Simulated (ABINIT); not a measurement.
# SnS2 (Berndtite-2T): G0W0 with and without spin-orbit coupling, part 2 of 2

Wanted: the effect of spin-orbit coupling on the quasiparticle gap of SnS2 (Berndtite-2T).

ABINIT 10.8.3; PBE and many-body steps on it, plane waves. Known limits of the many-body steps: not at the basis limit; screening head approximate; no spin-orbit coupling in some runs; coarse k mesh.

So far. Step 4 (Scalar-relativistic): The gap on the mesh goes from 1.90 eV to 2.79 eV, a correction of +0.89 eV. Step 5 (Empty states on the mesh, 3×3×2 mesh, 322 bands): On this mesh the gap is 1.900 eV.

The database entry behind the starting cell differs from later determinations by our own check (c about 0.5 % short), so it need not match the best structure at ambient conditions.

## Step 7: With spin-orbit coupling

This step: G0W0 on PBE with spin-orbit coupling, plane waves, norm-conserving pseudopotentials.

run.abi

```
acell 3*1.0 Angstrom
rprim 
  3.639000000016 -0.000000000004 0.000000000000
  -1.819500000005 3.151466444388 0.000000000000
  0.000000000000 0.000000000000 5.868000000000
ntypat 2
znucl 50 16
natom 3
typat 1 2 2
xred 
  0.000000000000 0.000000000000 0.000000000000
  0.333333333333 0.666666666667 0.250000000000
  0.666666666667 0.333333333333 0.750000000000
pp_dirpath "pseudos"
pseudos "Sn.upf, S.upf"
ecut 38
nspinor 2
ngkpt 3 3 2
nshiftk 1
shiftk 0 0 0
kptopt 1
chksymbreak 0
istwfk *1
occopt 1
irdwfk 1
optdriver 4
nband 294
gwcalctyp 0
ecutsigx 38
symsigma 0
nkptgw 2
kptgw 
  0.0000000000 0.0000000000 0.0000000000
  0.3333333333 0.0000000000 0.5000000000
bdgw 
  31 38
  31 38
ecuteps 5.5
irdscr 1
ppmodel 1
indata_prefix "in"
outdata_prefix "out"
tmpdata_prefix "tmp"
```

Started as:

```console
$ OMP_NUM_THREADS=1 mpirun -n 8 abinit run.abi > log
```

Numbers of over 12 decimals in the logs are rounded to 6 here.

Log:

```text
.Version 10.8.3 of ABINIT. v10.8.2 released Aug 2026.

 Symmetries : space group P-3 m 1 (#164); Bravais hP (primitive hexag.)
[... echo of the input left out ...]
== DATASET  1 ==================================================================
-   mpi_nproc: 8, omp_nthreads: 1 (-1 if OMP is not activated)

--- !DatasetInfo
iteration_state: {dtset: 1, }
dimensions: {natom: 3, nkpt: 6, mband: 294, nsppol: 1, nspinor: 2, nspden: 1, mpw: 5155, }
cutoff_energies: {ecut:  38.0, pawecutdg:  -1.0, }
electrons: {nelect:   3.40000000E+01, charge:   0.00000000E+00, occopt:   1.00000000E+00, tsmear:   1.00000000E-02, }

 SIGMA: Calculation of the GW corrections

 Based on a program developped by R.W. Godby, V. Olevano, G. Onida, and L. Reining.
 Incorporated in ABINIT by V. Olevano, G.-M. Rignanese, and M. Torrent.
.Using double precision arithmetic ; gwpc =  8

[... cell and pseudopotentials left out ...]
--------------------------------------------------------------------------------

 ==== K-mesh for the wavefunctions ====
 Number of points in the irreducible wedge :     6
[... list of points left out ...]
 Together with 12 symmetry operations and time-reversal symmetry
 yields    18 points in the full Brillouin Zone.

 ==== Q-mesh for screening function ====
 Number of points in the irreducible wedge :     6
[... list of points left out ...]
 Together with 12 symmetry operations and time-reversal symmetry
 yields    18 points in the full Brillouin Zone.

 vcoul_init : cutoff-mode = AUXILIARY_FUNCTION
 q-points for optical limit:   1
     1)      0.000010    0.000020    0.000030
 setmesh: FFT mesh size selected  =    36x   36x   64
          total number of points  =        82944

 Number of electrons calculated from density =   34.0000; Expected =   34.0000
[...]
number of omega for Sigma on real axis              0
 max omega for Sigma on real axis  [eV]           0.00
 zcut for avoiding poles [eV]                     0.10

 EPSILON^-1 parameters (SCR file):
 dimension of the eps^-1 matrix on file            287
 dimension of the eps^-1 matrix used               287
 number of plane-waves for wavefunctions          5155
 number of bands                                   294
 number of q-points in IBZ                           6
 number of frequencies                               2
 number of real frequencies                          1
 number of imag frequencies                          1

 matrix elements of self-energy operator (all in [eV])

 Perturbative Calculation

--- !SelfEnergy_ee
iteration_state: {dtset: 1, }
kpoint     : [   0.000,    0.000,    0.000, ]
spin       : 1
KS_gap     :    1.966
QP_gap     :    2.874
Delta_QP_KS:    0.908
data: !SigmaeeData |
     Band     E0 <VxcDFT>   SigX SigC(E0)      Z dSigC/dE  Sig(E)    E-E0       E
       31   4.503 -13.669 -16.304   2.072   0.774  -0.292 -14.105  -0.436   4.067
       32   4.503 -13.669 -16.304   2.072   0.774  -0.292 -14.105  -0.436   4.067
       33   4.873 -13.522 -16.111   1.989   0.775  -0.290 -13.988  -0.466   4.407
[...]
--- !SelfEnergy_ee
iteration_state: {dtset: 1, }
kpoint     : [   0.333,    0.000,    0.500, ]
spin       : 1
KS_gap     :    2.447
QP_gap     :    3.331
Delta_QP_KS:    0.884
data: !SigmaeeData |
     Band     E0 <VxcDFT>   SigX SigC(E0)      Z dSigC/dE  Sig(E)    E-E0       E
[...]
37   9.827 -11.059  -6.314  -4.319   0.806  -0.241 -10.716   0.343  10.169
       38   9.827 -11.059  -6.314  -4.319   0.806  -0.241 -10.716   0.343  10.169

== END DATASET(S) ==============================================================
================================================================================

 -outvars: echo values of variables after computation  --------
           etotal      0.0000000000E+00
            nband         294
             nkpt           6
          spgroup         164
 [... the other variables as echoed above ...]

 Calculation completed.
```

Wall time 58 s (8 MPI ranks of AMD EPYC 9B45 (Zen 5), shared host); peak memory 2.7 GiB; 7.7 min of CPU time.

Numbers from this step:

| Item | Value |
| --- | --- |
| G0W0 gap on the points computed | 2.786 eV |
| starting gap on the mesh | 1.900 eV |
| k of the valence top | 0, 0, 0 |
| k of the conduction bottom | 0.3333, 0, 0.5 |
| Z at the valence top | 0.775 |
| Z at the conduction bottom | 0.799 |
| least direct G0W0 gap on the computed points | 2.874 eV |

Against G0W0 in ABINIT (3×3×2 mesh, 147 bands, screening to 149.7 eV, Godby-Needs plasmon pole), the gap moves by −0.004 eV.

## Step 8: Side by side

Times are wall times on 8 MPI ranks of AMD EPYC 9B45 (Zen 5), shared host, good to a factor of about two. A run's time includes the screening step that it read.

```tsv
run	mesh	bands	screening cutoff (eV)	DFT gap (eV)	gap on the mesh (eV)	direct (eV)	ε∞ used	time
scalar-relativistic	3×3×2	147	149.7	1.903	2.790	2.877	12.29	12 s
with spin-orbit coupling	3×3×2	294	149.7	1.900	2.786	2.874	12.30	100 s
```

## Step 9: Results

```yaml
scalar_relativistic: 2.790 eV
with_spin_orbit_coupling: 2.786 eV
known_limits: not at the basis limit; screening head approximate; no spin-orbit coupling in some runs; coarse k mesh
```

In words: With spin-orbit coupling: −0.004 eV against scalar-relativistic. Bands and cutoff are finite, so the gap is not at the basis limit. The miss can reach some tenths of an eV and take either sign; the mesh is an error of its own. In the G0W0 runs levels were corrected at 2 k points alone, so a gap called «on the mesh» is the least over those, and an edge elsewhere would be missed. The 3×3×2 mesh is coarse for this cell, which bears on the long-range parts of exchange and screening. The long-wavelength limit of the screening leaves out the non-local commutator, which shifts ε∞.

[Paths, hosts, dates, memory and timing lines, banners, echoed tables and standing remarks are left out of the program output.]

[Logs are printed without paths, hosts, clocks, repeated set-up lines and the standing remarks that a program may print on its own settings, such as how far it seeks lower states.]

[Runs of the session that timed out or met a known fault of the program may be left out.]

[Hosts, paths, dates, database ids (printed as entryN), source tags and the programs' standing remarks are cut or masked in the printed files.]

[G0W0 gaps are taken among the corrected bands and points alone; a level outside them can change the order at an edge.]

[Where the unnamed code stands beside ABINIT at settings called matched, ABINIT's density can come from a denser mesh and the files from another edition; pairs whose starting gaps differed by over 0.03 eV were left out, so agreement reads better than it is.]
